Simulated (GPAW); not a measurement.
Computed results, one entry a study.

```
! title: Near-edge structure at the B K edge of Sc on a Y site in YB2Ir3
! method: X-ray absorption from dipole matrix elements to empty bands, plane-wave PAW PBE (and 2 further levels or steps)
! program: GPAW 26.7.0
! settings of one run: absorber element B, edge K, core hole XCH, cutoff 400 eV, 3×3×3 k-mesh, smearing width 0.1 eV, charge keyword -1 e, hole distance 6.284 Å, k mesh spectrum 4×4×4, empty bands 174, core width tabulated 0.0647 eV
! cost: 7 runs, 33 min in all on 4 MPI ranks of Arm Neoverse V1, shared host (the runs of this entry)
! notes: The holes are only 6.3 Å apart, so the shape is probably not converged with cell size; no larger cell was run here. The mesh is coarse (0.25 Å⁻¹ between points), so small maxima may be mesh ripples.
! absorber and edge: B K, atom 14 of the ground-state input (counted from 1)
! surroundings: 2 Ir at 2.19 Å, 2 Ir at 2.22 Å and 2 Ir at 2.24 Å (distorted trigonal prismatic; 3.2 Å from the defect atom)
! highest intensity below 16 eV: 1.6 eV above the zero, height 2.00
! photon energy of the zero, with the added terms: 188.7 eV (raw 194.2 eV; uncertain by a few eV)
CELL_PARAMETERS angstrom
5.43689 0.00000 3.15026
-2.71845 4.70849 3.15026
-2.71845 -4.70849 3.15026
ATOMIC_POSITIONS crystal
Ir 0.32882 0.32848 0.83017
Ir 0.67142 0.66963 0.16853
Ir 0.00076 0.00008 0.50068
Ir 0.00028 0.49834 0.99972
Ir 0.32941 0.83010 0.32934
Ir 0.67201 0.16868 0.67080
Ir 0.50012 0.99889 0.99989
Ir 0.83050 0.32672 0.32709
Ir 0.17056 0.67251 0.67295
Sc 0.99835 0.00098 0.00019
Y 0.33047 0.33029 0.33013
Y 0.67111 0.66856 0.66854
B 0.99987 0.33644 0.66383
B 0.33396 0.66502 0.00155
B 0.66573 0.99862 0.33479
B 0.33493 0.00095 0.66540
B 0.66375 0.33386 0.99932
B 0.99993 0.66486 0.33529
```

[Logs are printed without paths, hosts, clocks, repeated set-up lines and the standing remarks that a program may print on its own settings, such as how far it seeks lower states.]

[Hosts, paths, dates, database ids (printed as entryN), source tags and the programs' standing remarks are cut or masked in the printed files.]

[Lists of maxima count a maximum above −3 eV only where it reaches 4 % of the highest in the window and stands out from its surroundings by 2 % of it (1.5 % where it reaches 55 %); shoulders and weaker maxima are passed over, and of the rest the first, up to two pre-edge ones and the few strongest are named.]
